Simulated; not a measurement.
# Monolayer H-MoTe2: surface electronic structure, part 2 of 3

Wanted: the bands by layer, the work function or ionisation potential, and valence spectra of monolayer H-MoTe2.

Measurements to set the runs against:
- Band energy, valence band maximum at K minus valence band top at Gamma: 0.615 eV (ARPES (He I, 21.2 eV); pristine exfoliated monolayer, measured at 30-40 K). “Direct Measurement of the Electronic Structure and band gap nature of atomic-layer-thick 2H-MoTe2”, 2020, arxiv:2001.05894.
- Spin–orbit splitting, valence band spin splitting at K: 212 meV (ARPES, Gaussian fit of EDC; pristine exfoliated monolayer, measured at 30-40 K). “Direct Measurement of the Electronic Structure and band gap nature of atomic-layer-thick 2H-MoTe2”, 2020, arxiv:2001.05894.

DFT, PBEsol, plane-wave PAW, default files, scalar-relativistic (the session's first sound run).

So far, gap on the k-mesh (eV): step 2 (the crystal that the slab is cut from) 0.737.

### 4. Bands by layer (continued)

A(k,E), total over k along the path and E. Zero: valence-band maximum.

Ten even steps from '_' (0.0 eV⁻¹) to '@' (5.1 eV⁻¹), each cell a mean:
```
::----..______________..--..____________....====----::----::
______::::----------::++**++--::------::::--==++++==--______
__________________--**%%####%%==..______::--..____::________
----..__________--**--______--**--====--____________::------
----++++==**++****..__________..++------::..::::----==------
..::--====------__________________::----++++======----::::..
::..____________________________________________________..::
____________________________________________________________
------::..________________________________..::------::------
______..::==**####**##**%%##**##++--------==----..__________
______----::..--------------====****##++==::..__::::________
------____::::..----++@@@@@@**--::----::--------==++++--::--
________::....----**==______--**--____..----------..::..____
++++++++==----==--______________==++..____________::==++++++
::--==----++++::__________________::**--::--::::--------::::
::::____--..__________________________----______________::::
==------------::..______________..------..--::......::::::==
::----::________..::--::--::--::..______::..........::====::
__________________________________________::::::------______
____________________________________________________________
____________________________________________________________
____________________________________________________________
```
Columns: k along the path (Å⁻¹) from 0 to 2.82; rows upwards: E (eV) from -7.13 to 4.30.

A(k,E), top over k along the path and E. Zero: valence-band maximum.

Ten even steps from '_' (0.00 eV⁻¹) to '@' (1.32 eV⁻¹), each cell a mean:
```
....::________________..--::____________....====----::::....
______..::::----------**%%##==--------::::--====++--::______
__________________--%%@@%%@@@@==..______::::..____::________
....____________--**==______--**--==--::____________::......
::----::::--====++::__________..++----::..__________..::::--
______..::::--::__________________..::::::::....____________
____________________________________________________________
____________________________________________________________
......____________________________________..::----::........
________..--++++**++==------==++++::..::::--::::..__________
______--==--..::..............::--****==::..____..::________
------____::::__::..::++**++::......::..----======++++--::--
________::__..::::==--______::==::____..::::..::::..::..____
******++--::::--::______________::==..____________..==******
::--++----++==..__________________..++--::::::::::--::--::::
----____--..__________________________====______________::--
++----------::::..______________..::::::..==::....::::::--++
::--==::__________::::::::::::::..______::....::::::::++++::
__________________________________________::----------______
____________________________________________________________
____________________________________________________________
____________________________________________________________
```
Columns: k along the path (Å⁻¹) from 0 to 2.82; rows upwards: E (eV) from -7.13 to 4.30.

A(k,E), middle over k along the path and E. Zero: valence-band maximum.

Ten even steps from '_' (0.00 eV⁻¹) to '@' (2.21 eV⁻¹), each cell a mean:
```
::----..__________________________________..----::::..----::
______::::::::::......::--::........::....::----==--::______
__________________..----::--==::..______::::..____::________
==++..__________::==::______..==::----::____________::--====
----**##++##**++==..____________==----==::..::==++++**==::--
..--==++++----::__________________::----**######**++++==--..
--::____________________________________________________::--
____________________________________________________________
**==++::..__________________________________....::----++==**
______::--====++======++##++++==----------------..__________
______....__..------------::--==**========::____....________
......____....__::==**@@@@@@##==..::::............::::......
________..__....::++==______::++::____..::::::::..__..______
::::::::......::--______________----______________....::::::
__..::::::::--..__________________..--....::::::----::::..__
....____..____________________________....______________....
..........::::::..______________..::::::__________________..
____....________..::--::::::::::..______..____________....__
____________________________________________________________
____________________________________________________________
____________________________________________________________
____________________________________________________________
```
Columns: k along the path (Å⁻¹) from 0 to 2.82; rows upwards: E (eV) from -7.13 to 4.30.

Peaks of A(k,E) at the labelled points: for each region the eleven nearest the zero at most, each over 6 % of that point's highest, and the highest may be left out; weight and spread sum the levels within three half widths or 0.3 eV, so near peaks share levels. Peaks of the spectral function, the first 40 of 82 rows:

```tsv
point	weight on	E (eV)	A (1/eV)	weight near the peak	rms spread of levels (eV)
K	total	-4.6	6.902	2	0.085
K	total	-4.42	6.721	2	0.085
K	total	-3.88	6.454	1	0
K	total	-2.96	11.56	2	0.016
K	total	-1.72	6.242	1	0
K	total	0	6.345	1	0
K	total	1.12	6.368	1	0
K	total	1.92	6.35	1	0
K	total	2.64	6.397	1	0
K	total	4.22	6.414	1	0
K	top	-4.6	1.733	0.553	0.084
K	top	-4.42	2.034	0.553	0.084
K	top	-3.88	1.819	0.282	0
K	top	-2.96	3.648	0.624	0.015
K	top	-1.72	1.539	0.247	0
K	top	0	0.533	0.084	0
K	top	1.92	1.425	0.226	0
K	top	2.64	0.607	0.094	0
K	top	4.22	0.88	0.137	0
K	middle	-4.6	1.086	0.23	0.077
K	middle	-4.44	0.508	0.23	0.077
K	middle	-3.88	1.057	0.164	0
K	middle	-2.94	2.525	0.404	0.008
K	middle	-1.72	1.49	0.238	0
K	middle	0	4.505	0.712	0
K	middle	1.12	4.022	0.633	0
K	middle	1.92	2.356	0.368	0
K	middle	2.64	4.182	0.656	0
K	middle	4.22	2.551	0.398	0
Γ	total	-5.06	6.146	1	0
Γ	total	-1.7	17.39	3	0.017
Γ	total	-0.88	12.9	2	0
Γ	total	-0.48	6.387	1	0
Γ	total	3.2	13.05	2	0
Γ	total	3.5	12.98	2	0
Γ	total	4.3	6.403	1	0
Γ	top	-5.06	1.349	0.22	0
Γ	top	-1.72	2.654	0.455	0.016
Γ	top	-0.88	1.27	0.195	0
Γ	top	-0.48	1.005	0.159	0
```

The DOS has structure finer than the step of the table below, so its rows give means over 1 eV, whole bins alone (the curve runs from -14.5 to 5.94 eV). Peaks (eV: height): total -3.4: 5.60, -1.4: 5.19, 1.4: 4.78, 3.6: 4.70; Te 5p -4.5: 2.54, -3.4: 3.39, -1.4: 2.69, 3.6: 2.48; Mo 4d -1.4: 2.25, -0.6: 2.27, 1.4: 3.26, 1.8: 3.10; Te 5s -11.6: 1.41, -10.7: 2.94, -3.4: 0.391; Mo 5s -12.1: 0.221, 4.3: 0.435, 4.9: 0.471, 5.2: 0.304.

* holds the states left over by the projection beside any projected weight of its own. DOS against E, zero at the valence-band maximum; means over each step; values in states/eV/cell:

```tsv
E (eV)	total	Te 5p	Mo 4d	Te 5s	Mo 5s	Mo 5p*	Te 4d
-13	0.108	0.00204	5.2e-4	0.0653	0.0398	9.9e-5	3.2e-6
-12	0.776	0.0380	0.0129	0.560	0.160	0.00461	6.0e-5
-11	2.17	0.107	0.159	1.79	0.0923	0.0172	2.5e-4
-10	0.951	0.0149	0.133	0.797	0.00292	0.00355	8.6e-5
-9	0	0	0	0	0	0	0
-8	0	0	0	0	0	0	0
-7	0	0	0	0	0	0	0
-6	0.0301	0.0222	0.00387	5.9e-4	0.00307	3.8e-4	7.5e-6
-5	1.64	1.13	0.343	0.0466	0.103	0.0223	7.6e-4
-4	1.82	1.21	0.486	0.0569	0.0359	0.0273	8.2e-4
-3	3.09	1.89	0.919	0.151	0.0772	0.0521	0.00162
-2	2.60	1.37	1.13	0.0557	0.0134	0.0358	0.00149
-1	3.58	1.83	1.59	0.0624	0.0196	0.0799	0.00165
0	1.24	0.446	0.751	0.00616	0.0134	0.0248	3.6e-4
1	1.01	0.261	0.692	0.00813	0.0202	0.0276	3.2e-4
2	3.82	1.28	2.24	0.0923	0.0489	0.152	0.00161
3	1.56	0.859	0.560	0.0470	0.00235	0.0916	6.2e-4
4	1.96	0.853	0.650	0.0684	0.141	0.251	7.0e-4
5	1.51	0.0822	0.0378	0.0170	0.250	1.13	3.1e-4
```

Sums over each group's atoms; a table of it gives point samples, which can step over narrow peaks. Table of DOS of the group by E, zero at the valence-band maximum; 7 of 8 lines; values in states/eV:

```tsv
E (eV)	layer 2: Mo 4d	layer 1: Te 5p	layer 3: Te 5p	layer 1: Te 5s	layer 3: Te 5s	layer 2: Mo 5s	layer 1: Te 4d
-14	0	0	0	0	0	0	0
-13	1.9e-5	3.1e-5	3.1e-5	0.00150	0.00150	0.00192	6.1e-8
-12	0.00993	0.0201	0.0201	0.241	0.241	0.197	2.5e-5
-11	0.139	0.0608	0.0608	0.829	0.829	0.109	1.1e-4
-10	0.0314	4.2e-4	4.2e-4	0.0811	0.0811	0	2.9e-6
-9	0	0	0	0	0	0	0
-8	0	0	0	0	0	0	0
-7	0	0	0	0	0	0	0
-6	7.0e-6	2.1e-5	2.1e-5	0	0	5.9e-6	6.2e-9
-5	0.228	0.399	0.399	0.0216	0.0216	0.0957	2.9e-4
-4	0.215	0.309	0.309	0.0100	0.0100	0.00139	1.6e-4
-3	0.639	0.776	0.776	0.0481	0.0481	0.0461	5.6e-4
-2	0.891	0.614	0.614	0.0143	0.0143	0.0207	7.4e-4
-1	1.04	0.743	0.743	0.0224	0.0224	0.0195	6.2e-4
0	0.403	0.0593	0.0593	2.6e-4	2.6e-4	0.00692	5.7e-5
1	0.0694	0.00761	0.00761	1.4e-4	1.4e-4	0.00491	1.0e-5
2	2.00	0.594	0.594	0.0446	0.0446	0.0492	8.9e-4
3	0.291	0.264	0.264	0.0147	0.0147	0.00583	1.5e-4
4	0.368	0.191	0.191	0.0286	0.0286	0.0956	1.4e-4
5	0.0526	0.0619	0.0619	0.00783	0.00783	0.379	2.4e-4
```

This run's widths, added to any smearing of the DOS itself: Gaussian 0.1 eV, Lorentzian 0.2 eV. The intensity by binding energy, zero at the valence-band maximum; values in % of the maximum within 13 eV:

```tsv
binding energy (eV)	21.2 eV	40.8 eV	1486.7 eV	5950 eV
-1	2.00	2.05	1.89	1.01
0	28.6	31.0	24.0	10.1
1	71.0	69.7	70.4	40.4
2	59.6	58.6	59.2	34.0
3	54.1	48.5	62.8	43.8
4	27.8	24.2	32.4	22.8
5	24.6	20.3	31.4	24.0
6	1.83	1.58	2.33	1.78
7	0.727	0.676	1.04	0.859
8	0.472	0.474	0.910	0.889
9	0.465	0.543	1.50	1.72
10	3.66	5.07	16.8	20.6
11	7.36	11.1	55.3	71.5
12	-	2.22	17.2	23.1
13	-	0.351	2.05	2.67
14	-	0.157	0.557	0.675
```

Maxima picked by a test of local sharpness, so broad peaks and shoulders can be missing; peaks within 0.45 eV of a curve's cut are left out. Valence peaks, by row:

```tsv
photon energy (eV)	binding energy (eV)	height (% of the maximum within 13 eV)	main shell	its share (%)
21.2	10.44	14.46	Mo 4d	89.55
21.2	4.435	60.36	Mo 4d	56.11
21.2	3.335	70.68	Mo 4d	58.68
21.2	2.735	64.3	Mo 4d	64.53
21.2	2.335	68.35	Mo 4d	74.58
21.2	1.335	100	Mo 4d	71.55
21.2	0.5854	94.89	Mo 4d	80.84
40.8	10.44	20.39	Mo 4d	76.3
40.8	4.435	52.48	Mo 4d	77.3
40.8	3.335	63.16	Mo 4d	78.64
40.8	2.335	68.83	Mo 4d	88.7
40.8	1.335	98.47	Mo 4d	87.03
40.8	0.5854	100	Mo 4d	91.87
1487	10.64	78.5	Te 5s	86.86
1487	4.485	70.56	Te 5p	63.22
1487	3.335	85.76	Te 5p	56.83
1487	2.785	69.9	Te 5p	56.52
1487	2.335	65.45	Mo 4d	52.74
1487	1.385	100	Te 5p	48.36
1487	0.6354	84.73	Mo 4d	59.45
5950	10.64	100	Te 5s	95.86
5950	4.485	50.01	Te 5p	83.42
5950	3.335	62.57	Te 5p	72.84
5950	2.885	46.97	Te 5p	79.74
5950	2.235	35.97	Te 5p	77.58
5950	1.385	58.53	Te 5p	77.26
5950	0.6854	42.49	Te 5p	74.94
```

From the valence-band maximum. Table of planar mean, electrostatic potential by z:

```tsv
z (Å)	planar mean, electrostatic potential (eV)
0.0	4.97
0.5	4.97
1.0	4.97
1.5	4.97
2.0	4.97
2.5	4.97
3.0	4.97
3.5	4.97
4.0	4.97
4.5	4.95
5.0	4.91
5.5	4.74
6.0	3.99
6.5	0.866
7.0	-3.07
7.5	0.258
8.0	-3.78
8.5	-5.15
9.0	-12.0
9.5	-13.2
10.0	-6.05
10.5	-4.44
11.0	0.0966
11.5	-2.40
12.0	-0.433
12.5	3.68
13.0	4.65
13.5	4.89
14.0	4.95
14.5	4.96
15.0	4.97
15.5	4.97
16.0	4.97
16.5	4.97
17.0	4.97
17.5	4.97
18.0	4.97
```

Shapes are the site's partial DOS without matrix elements, which overweights lines from ligand s bands. Table of intensity, Mo L-beta2 by emission energy less the core level's binding energy, zero at the valence-band maximum; read off at these points:

```tsv
emission energy less the core level's binding energy (eV)	intensity, Mo L-beta2 (% of the unpolarised maximum)
-14.00	1.94
-13.50	2.34
-13.00	2.96
-12.50	3.95
-12.00	5.56
-11.50	8.03
-11.00	10.9
-10.50	12.3
-10.00	10.5
-9.50	7.90
-9.00	6.49
-8.50	6.14
-8.00	6.47
-7.50	7.40
-7.00	9.04
-6.50	11.8
-6.00	16.4
-5.50	24.2
-5.00	35.3
-4.50	46.3
-4.00	54.2
-3.50	63.5
-3.00	74.7
-2.50	84.9
-2.00	93.0
-1.50	99.0
-1.26	100.0
-1.00	98.9
-0.50	88.5
0.00	65.3
0.50	41.3
1.00	26.1
```

Window up to 5.9 eV. Shell moments, by row:

```tsv
element	shell	occupied states an atom	centre of occupied part (eV)	rms width of occupied part (eV)	centre up to the window's top (eV)	rms width up to the window's top (eV)
Te	5s	1.795	-10.12	2.568	-9.26	4.114
Te	5p	4.024	-2.842	1.876	-1.175	3.061
Mo	5s	0.5609	-7.941	4.196	-1.718	6.957
Mo	5p*	0.2681	-3.066	2.932	4.235	2.678
Mo	4d	5.526	-2.487	2.395	-0.4128	3.042
```

Shapes are the site's partial DOS without matrix elements, which overweights lines from ligand s bands. Emission peaks, by row:

```tsv
line	energy (eV)	height (%)
Mo L-beta2	-10.54	12.29
Mo L-beta2	-1.235	100
```

Broadened DOS, unweighted empty DOS against E, zero at the valence-band maximum; read off at these points:

```tsv
E (eV)	broadened DOS, unweighted empty DOS (states/eV/cell)
-0.96	0
-0.76	0
-0.56	0
-0.26	0
-0.06	0
0.04	0
0.14	6.1e-6
0.34	2.2e-4
0.54	0.00440
0.74	0.0498
1.04	0.673
1.24	1.91
1.44	3.30
1.64	3.93
1.74	3.98
1.84	3.93
2.04	3.77
2.34	3.17
2.54	2.25
2.74	1.63
2.94	1.41
3.14	1.56
3.34	2.22
3.64	2.99
3.84	2.31
4.04	1.43
4.24	1.07
4.44	1.04
4.64	1.20
4.94	1.68
5.14	1.77
5.34	1.71
```

Recipe: projected DOS times atomic cross section and asymmetry factor (unpolarised light, 60° from the beam), occupied states only, Fermi edge at 300 K, a Lorentzian width of 0.2 eV growing by 0 eV per eV of binding energy, and a resolution of 0.1 eV. Each atom is damped by exp[−depth/(λ cos θ)], θ = 45° from the normal, λ from the universal curve. Curves are cut 10 eV under the photon energy, above any shell that the free atom's threshold puts out of reach, or at the lower edge of the window: 11.2 eV at 21.2 eV, 14.5 eV at 40.8 eV, 14.5 eV at 1486.7 eV and 14.5 eV at 5950 eV. A star in tables and legends marks shells that hold the states left over by the projection (1.1 % of the filled ones), a stand-in for orbitals that the files don't project on. Matrix elements of the solid and inelastic losses aren't modelled, nor non-dipole terms, which matter above 3 keV.

Share of each shell in the spectrum's area (%), by photon energy:

```tsv
shell	21.2 eV	40.8 eV	1486.7 eV	5950 eV
Te 5s	0.2	2.2	24.1	43.2
Te 5p	31.1	14.0	39.4	47.0
Mo 5s	0.0	0.2	1.0	1.6
Mo 4d	68.6	83.6	35.1	8.0
```

Cross sections used, in Mb an electron:

```tsv
shell	21.2 eV	40.8 eV	1486.7 eV	5950 eV
Te 5s	0.034	0.053	8.4e-4	6.2e-5
Te 5p	1.4	0.15	6.2e-4	3.1e-5
Mo 5s	0.022	0.027	2.2e-4	1.5e-5
Mo 4d	5.0	1.6	8.4e-4	8.0e-6
```

Regions along c: top from 10.6 to 15.1 Å, middle from 8.7 to 9.9 Å.

States with weight above 0.08 nearest the zero at K of the zone, within the window kept, -5.5 to 4.3 eV (levels that the program groups as degenerate share a row):

```tsv
E (eV)	weight, total	weight, top	weight, middle
-4.42	1.00	0.31	0.07
-3.87	1.00	0.28	0.16
-2.97	1.00	0.39	0.03
-2.94	1.00	0.24	0.37
-1.71	1.00	0.25	0.24
0.00	1.00	0.08	0.71
1.13	1.00	0.03	0.63
1.93	1.00	0.23	0.37
2.64	1.00	0.09	0.66
4.22	1.00	0.14	0.40
```

States with weight above 0.08 nearest the zero at Γ of the zone, within the window kept, -5.5 to 4.3 eV (levels that the program groups as degenerate share a row):

```tsv
E (eV)	weight, total	weight, top	weight, middle
-5.05	1.00	0.22	0.38
-1.72	1.00	0.32	0.07
-1.69	2.00	0.14	1.29
-0.87	2.00	0.20	0.82
-0.47	1.00	0.16	0.33
3.20	2.00	0.62	0.30
3.51	2.00	0.65	0.45
4.31	1.00	0.30	0.03
```

States with weight above 0.08 nearest the zero at M of the zone, within the window kept, -5.5 to 4.3 eV (levels that the program groups as degenerate share a row):

```tsv
E (eV)	weight, total	weight, top	weight, middle
-3.36	1.00	0.20	0.42
-2.32	1.00	0.17	0.29
-1.61	1.00	0.28	0.19
-0.75	1.00	0.14	0.43
-0.27	1.00	0.29	0.16
1.47	1.00	0.05	0.79
1.81	1.00	0.07	0.62
3.39	1.00	0.20	0.29
3.82	1.00	0.27	0.30
4.01	1.00	0.24	0.32
```

The largest force component on a free atom is 0.065 eV/Å. The relaxation held a dispersion term that this run leaves out, so the two needn't agree; the term doesn't enter the levels.

Run time: 10 s on 4 threads of Arm Neoverse V2, shared host (SCF, states at listed k-points, fields at the nuclei and DOS, PBEsol, Te2Mo, 3 atoms, k-mesh 12×12×1, cutoff 420 eV).

(Continued in part 3 of 3.)

[Logs are printed without paths, hosts, clocks, repeated set-up lines and the standing remarks that a program may print on its own settings, such as how far it seeks lower states.]

[Hosts, paths, dates, database ids (printed as entryN), source tags and the programs' standing remarks are cut or masked in the printed files.]

[Maps of the electrostatic potential energy from the program leave out the sawtooth potential of an applied field or a dipole correction, so their vacuum need not be flat; work functions include it.]
